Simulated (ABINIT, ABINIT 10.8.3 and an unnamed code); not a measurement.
## Do two plane-wave codes agree on Ga2O3 (R-3c)?

At matched settings, how closely do two programs agree for Ga2O3 (R-3c)?

Calculated with ABINIT 10.8.3 and the unnamed code; PBE and many-body steps on it, plane waves.

**1. The starting structure**

The structure is trigonal, space group R-3c (No. 167). The conventional cell has a = 4.997 Å, b = 4.997 Å, c = 13.451 Å, α = 90.00°, β = 90.00°, γ = 120.00°. Nearest to Ga lie 6 O at 1.93 to 2.08 Å. Nearest to O lie 4 Ga at 1.93 to 2.08 Å. Farther neighbours and most contacts between anions are not listed.

The cell and positions are those that the Materials Project relaxed with its own functionals (PBE, PBE+U or r2SCAN), kept fixed. This is not the form that Ga2O3 usually takes at ambient conditions.

**2. Empty states on the mesh, 4×4×4 mesh, 555 bands**

This step: ABINIT 10.8.3; DFT, PBE, plane waves, norm-conserving pseudopotentials.

The sums over transitions need many empty states on a uniform mesh; this step solves for them.

run.abi reads:

```
acell 3*1.0 Angstrom
rprim 
  2.498699193881 1.442624652211 4.483549768500
  -2.498699193881 1.442624652211 4.483549768500
  0.000000000000 -2.885249304422 4.483549768500
ntypat 2
znucl 31 8
natom 10
typat 1 1 1 1 2 2 2 2 2 2
xred 
  0.855585580000 0.855585580000 0.855585580000
  0.644414420000 0.644414420000 0.644414420000
  0.144414420000 0.144414420000 0.144414420000
  0.355585580000 0.355585580000 0.355585580000
  0.750000000000 0.446832820000 0.053167180000
  0.446832820000 0.053167180000 0.750000000000
  0.053167180000 0.750000000000 0.446832820000
  0.250000000000 0.553167180000 0.946832820000
  0.946832820000 0.250000000000 0.553167180000
  0.553167180000 0.946832820000 0.250000000000
pp_dirpath "pseudos"
pseudos "Ga.upf, O.upf"
ecut 45
ngkpt 4 4 4
nshiftk 1
shiftk 0 0 0
kptopt 1
chksymbreak 0
iscf -2
irdden 1
istwfk *1
nband 555
nbdbuf 50
tolwfr 1e-09
nstep 60
prtvol 0
indata_prefix "in"
outdata_prefix "out"
tmpdata_prefix "tmp"
```

Started as:

```bash
OMP_NUM_THREADS=1 mpirun -n 16 abinit run.abi > log
```

Numbers of over 12 decimals in the logs are rounded to 6 here.

The log of the run:

```text
.Version 10.8.3 of ABINIT. v10.8.2 released Aug 2026.

 Symmetries : space group R-3 c (#167); Bravais hR (rhombohedral)
[... echo of the input left out ...]
== DATASET  1 ==================================================================
-   mpi_nproc: 16, omp_nthreads: 1 (-1 if OMP is not activated)
-    --> not optimal distribution: autoparal keyword recommended in input file <--

--- !DatasetInfo
iteration_state: {dtset: 1, }
dimensions: {natom: 10, nkpt: 13, mband: 555, nsppol: 1, nspinor: 1, nspden: 1, mpw: 9454, }
cutoff_energies: {ecut:  45.0, pawecutdg:  -1.0, }
[...]
5.98431    5.99268    5.99270    6.00342    6.01527    6.03279    6.03307    6.03463
   6.04532    6.04556    6.04816    6.06117    6.06160    6.07400    6.07644    6.08977
   6.09767    6.11006    6.12649
 prteigrs : prtvol=0 or 1, do not print more k-points.

== END DATASET(S) ==============================================================
================================================================================

 -outvars: echo values of variables after computation  --------
            nband         555
             nkpt          13
          spgroup         167
 [... the other variables as echoed above ...]

 Calculation completed.
```

Run time: 12 min. Hardware: 16 MPI ranks of Arm Neoverse V1, shared host; peak memory 2.7 GiB.

This step gave:

* gap: 2.857 eV
* k of the valence top: 0.25, 0, 0
* k of the conduction bottom: 0, 0, 0
* least direct gap: 3.066 eV
* k points computed: 13
* lowest point of the top converged band, above the valence top: 149.6019 eV

On this mesh the gap is 2.857 eV.

The density comes from a self-consistent run that is not shown.

**3. Screening, 4×4×4 mesh, 241 bands, screening to 141.5 eV**

The RPA dielectric matrix is built and inverted for each q.

This step: RPA screening on PBE, plane waves, norm-conserving pseudopotentials.

Edit run.abi of step 2 so:

```diff
@@ -28,10 +28,11 @@
 chksymbreak 0
-iscf -2
-irdden 1
 istwfk *1
-nband 555
-nbdbuf 50
-tolwfr 1e-09
-nstep 60
-prtvol 0
+occopt 1
+irdwfk 1
+optdriver 3
+nband 241
+ecuteps 5.2
+inclvkb 2
+awtr 1
+symchi 1
 indata_prefix "in"
```

The log of the run:

```text
.Version 10.8.3 of ABINIT. v10.8.2 released Aug 2026.

 Symmetries : space group R-3 c (#167); Bravais hR (rhombohedral)
[... echo of the input left out ...]
== DATASET  1 ==================================================================
-   mpi_nproc: 16, omp_nthreads: 1 (-1 if OMP is not activated)

--- !DatasetInfo
iteration_state: {dtset: 1, }
dimensions: {natom: 10, nkpt: 13, mband: 241, nsppol: 1, nspinor: 1, nspden: 1, mpw: 9454, }
cutoff_energies: {ecut:  45.0, pawecutdg:  -1.0, }
electrons: {nelect:   1.20000000E+02, charge:   0.00000000E+00, occopt:   1.00000000E+00, tsmear:   1.00000000E-02, }

 SCREENING: Calculation of the susceptibility and dielectric matrices

 Based on a program developped by R.W. Godby, V. Olevano, G. Onida, and L. Reining.
 Incorporated in ABINIT by V. Olevano, G.-M. Rignanese, and M. Torrent.
.Using double precision arithmetic ; gwpc =  8

[... cell and pseudopotentials left out ...]
--------------------------------------------------------------------------------

 ==== K-mesh for the wavefunctions ====
 Number of points in the irreducible wedge :    13
[... list of points left out ...]
 Together with 12 symmetry operations and time-reversal symmetry
 yields    64 points in the full Brillouin Zone.

 ==== Q-mesh for the screening function ====
 Number of points in the irreducible wedge :    13
[... list of points left out ...]
 Together with 12 symmetry operations and time-reversal symmetry
 yields    64 points in the full Brillouin Zone.

 setmesh: FFT mesh size selected  =    48x   48x   48
          total number of points  =       110592

 vcoul_init : cutoff-mode = AUXILIARY_FUNCTION
 q-points for optical limit:   1
     1)      0.000010    0.000020    0.000030

- screening: taking advantage of time-reversal symmetry
- Maximum band index for partially occupied states nbvw = 60
- Remaining bands to be divided among processors   nbcw = 181
- Number of bands treated by each node ~11

 Number of electrons calculated from density =  120.0000; Expected =  120.0000
 average of density, n =  0.183377
 r_s =    1.0919
 omega_plasma =   41.3074 [eV]

 calculating chi0 at frequencies [eV] :
  1    0.000000E+00    0.000000E+00
  2    0.000000E+00    4.130738E+01

--------------------------------------------------------------------------------
  q-point number  1        q = ( 0.000000, 0.000000, 0.000000) [r.l.u.]
--------------------------------------------------------------------------------
[... chi0 elements left out ...]
 For q-point:  0.000010 0.000020 0.000030
  dielectric constant =   4.1661
  dielectric constant without local fields =   4.3677

  Average fulfillment of the sum rule on Im[epsilon] for q-point    1 :     40.91  [%]
[... wings left out ...]
  q-point number  2        q = ( 0.250000, 0.000000, 0.000000) [r.l.u.]
--------------------------------------------------------------------------------
[... chi0 elements left out ...]
  Average fulfillment of the sum rule on Im[epsilon] for q-point    2 :     46.78  [%]

 [... 11 further q-points ...]
```

Run time: 29 min. Hardware: 16 MPI ranks; peak memory 30 GiB.

Numbers from this step:

```yaml
eps_infinity_with_local_fields_on_this_mesh_along_the_program_s_q_direction: 4.166
the_same_without_local_fields: 4.368
plasma_frequency: 41.31 eV
plane_waves_in_the_screening_matrix: 363
```

Local fields lower ε∞ by 5 %.

**4. ABINIT, norm-conserving, Godby-Needs plasmon pole**

The self-energy is evaluated for the states that the input lists, and the levels follow from it, in one-shot runs by the linearised quasiparticle equation.

This step: G0W0 on PBE, plane waves, norm-conserving pseudopotentials.

Edit run.abi of step 3 so:

```diff
@@ -31,8 +31,17 @@
 irdwfk 1
-optdriver 3
+optdriver 4
 nband 241
+gwcalctyp 0
+ecutsigx 45
+symsigma 1
+nkptgw 2
+kptgw 
+  0.2500000000 0.0000000000 0.0000000000
+  0.0000000000 0.0000000000 0.0000000000
+bdgw 
+  59 62
+  59 62
 ecuteps 5.2
-inclvkb 2
-awtr 1
-symchi 1
+irdscr 1
+ppmodel 1
 indata_prefix "in"
```

The log of the run:

```text
.Version 10.8.3 of ABINIT. v10.8.2 released Aug 2026.

 Symmetries : space group R-3 c (#167); Bravais hR (rhombohedral)
[... echo of the input left out ...]
== DATASET  1 ==================================================================
-   mpi_nproc: 16, omp_nthreads: 1 (-1 if OMP is not activated)

--- !DatasetInfo
iteration_state: {dtset: 1, }
dimensions: {natom: 10, nkpt: 13, mband: 241, nsppol: 1, nspinor: 1, nspden: 1, mpw: 9454, }
cutoff_energies: {ecut:  45.0, pawecutdg:  -1.0, }
electrons: {nelect:   1.20000000E+02, charge:   0.00000000E+00, occopt:   1.00000000E+00, tsmear:   1.00000000E-02, }

 SIGMA: Calculation of the GW corrections

 Based on a program developped by R.W. Godby, V. Olevano, G. Onida, and L. Reining.
 Incorporated in ABINIT by V. Olevano, G.-M. Rignanese, and M. Torrent.
.Using double precision arithmetic ; gwpc =  8

[... cell and pseudopotentials left out ...]
--------------------------------------------------------------------------------

 ==== K-mesh for the wavefunctions ====
 Number of points in the irreducible wedge :    13
[... list of points left out ...]
 Together with 12 symmetry operations and time-reversal symmetry
 yields    64 points in the full Brillouin Zone.

 ==== Q-mesh for screening function ====
 Number of points in the irreducible wedge :    13
[... list of points left out ...]
 Together with 12 symmetry operations and time-reversal symmetry
 yields    64 points in the full Brillouin Zone.

 vcoul_init : cutoff-mode = AUXILIARY_FUNCTION
 q-points for optical limit:   1
     1)      0.000010    0.000020    0.000030
 setmesh: FFT mesh size selected  =    64x   64x   64
          total number of points  =       262144

 Number of electrons calculated from density =  120.0000; Expected =  120.0000
 average of density, n =  0.183377
 r_s =    1.0919
 omega_plasma =   41.3074 [eV]

 === KS Band Gaps ===
  >>>> For spin  1
   Minimum direct gap =   3.0665 [eV], located at k-point      :   0.0000  0.0000  0.0000
   Fundamental gap    =   2.8568 [eV], Top of valence bands at :   0.2500  0.0000  0.0000
                                       Bottom of conduction at :   0.0000  0.0000  0.0000
 SIGMA fundamental parameters:
 PLASMON POLE MODEL  1
 number of plane-waves for SigmaX                 9445
 number of plane-waves for SigmaC and W            363
 number of plane-waves for wavefunctions          9445
 number of bands                                   241
 number of independent spin polarizations            1
 number of spinorial components                      1
 number of k-points in IBZ                          13
 number of q-points in IBZ                          13
 number of symmetry operations                      12
 number of k-points in BZ                           64
 number of q-points in BZ                           64
 number of frequencies for dSigma/dE                 9
 frequency step for dSigma/dE [eV]                0.25
 number of omega for Sigma on real axis              0
 max omega for Sigma on real axis  [eV]           0.00
 zcut for avoiding poles [eV]                     0.10

 EPSILON^-1 parameters (SCR file):
 dimension of the eps^-1 matrix on file            363
 dimension of the eps^-1 matrix used               363
 number of plane-waves for wavefunctions          9445
 number of bands                                   241
 number of q-points in IBZ                          13
 number of frequencies                               2
 number of real frequencies                          1
 number of imag frequencies                          1

 matrix elements of self-energy operator (all in [eV])

 Perturbative Calculation

--- !SelfEnergy_ee
iteration_state: {dtset: 1, }
kpoint     : [   0.250,    0.000,    0.000, ]
spin       : 1
KS_gap     :    4.420
QP_gap     :    6.088
Delta_QP_KS:    1.668
data: !SigmaeeData |
     Band     E0 <VxcDFT>   SigX SigC(E0)      Z dSigC/dE  Sig(E)    E-E0       E
       59   5.658 -20.749 -26.094   4.685   0.802  -0.246 -21.279  -0.530   5.128
       60   5.807 -21.052 -26.384   4.703   0.802  -0.246 -21.556  -0.504   5.302
       61  10.226 -17.562 -13.174  -2.996   0.837  -0.195 -16.398   1.164  11.390
       62  12.349 -17.167 -11.624  -3.725   0.840  -0.191 -15.640   1.527  13.875

--- !SelfEnergy_ee
iteration_state: {dtset: 1, }
kpoint     : [   0.000,    0.000,    0.000, ]
spin       : 1
KS_gap     :    3.066
QP_gap     :    4.471
Delta_QP_KS:    1.404
data: !SigmaeeData |
     Band     E0 <VxcDFT>   SigX SigC(E0)      Z dSigC/dE  Sig(E)    E-E0       E
       59   5.597 -20.672 -25.937   4.627   0.802  -0.246 -21.184  -0.512   5.085
       60   5.597 -20.672 -25.937   4.627   0.802  -0.246 -21.184  -0.512   5.085
       61   8.663 -16.165 -11.932  -3.178   0.846  -0.182 -15.272   0.893   9.556
       62  12.517 -17.532 -11.871  -3.736   0.838  -0.193 -15.919   1.613  14.131

== END DATASET(S) ==============================================================
================================================================================

 -outvars: echo values of variables after computation  --------
           etotal      0.0000000000E+00
            nband         241
             nkpt          13
          spgroup         167
 [... the other variables as echoed above ...]

 Calculation completed.
```

Wall time 76 s (16 MPI ranks); peak memory 9.6 GiB; 17 min of CPU time.

Numbers from this step:

| Item | Value |
| --- | --- |
| G0W0 gap on the points computed | 4.254 eV |
| starting gap on the mesh | 2.857 eV |
| k of the valence top | 0.25, 0, 0 |
| k of the conduction bottom | 0, 0, 0 |
| Z at the valence top | 0.802 |
| Z at the conduction bottom | 0.846 |
| least direct G0W0 gap on the computed points | 4.471 eV |

The gap on the mesh goes from 2.86 eV to 4.25 eV, a correction of +1.40 eV.

(Continued in part 2 of 2.)

[Paths, hosts, dates, memory and timing lines, banners, echoed tables and standing remarks are left out of the program output.]

[Logs are printed without paths, hosts, clocks, repeated set-up lines and the standing remarks that a program may print on its own settings, such as how far it seeks lower states.]

[Runs of the session that timed out or met a known fault of the program may be left out.]

[Hosts, paths, dates, database ids (printed as entryN), source tags and the programs' standing remarks are cut or masked in the printed files.]

[G0W0 gaps are taken among the corrected bands and points alone; a level outside them can change the order at an edge.]

[Where the unnamed code stands beside ABINIT at settings called matched, ABINIT's density can come from a denser mesh and the files from another edition; pairs whose starting gaps differed by over 0.03 eV were left out, so agreement reads better than it is.]
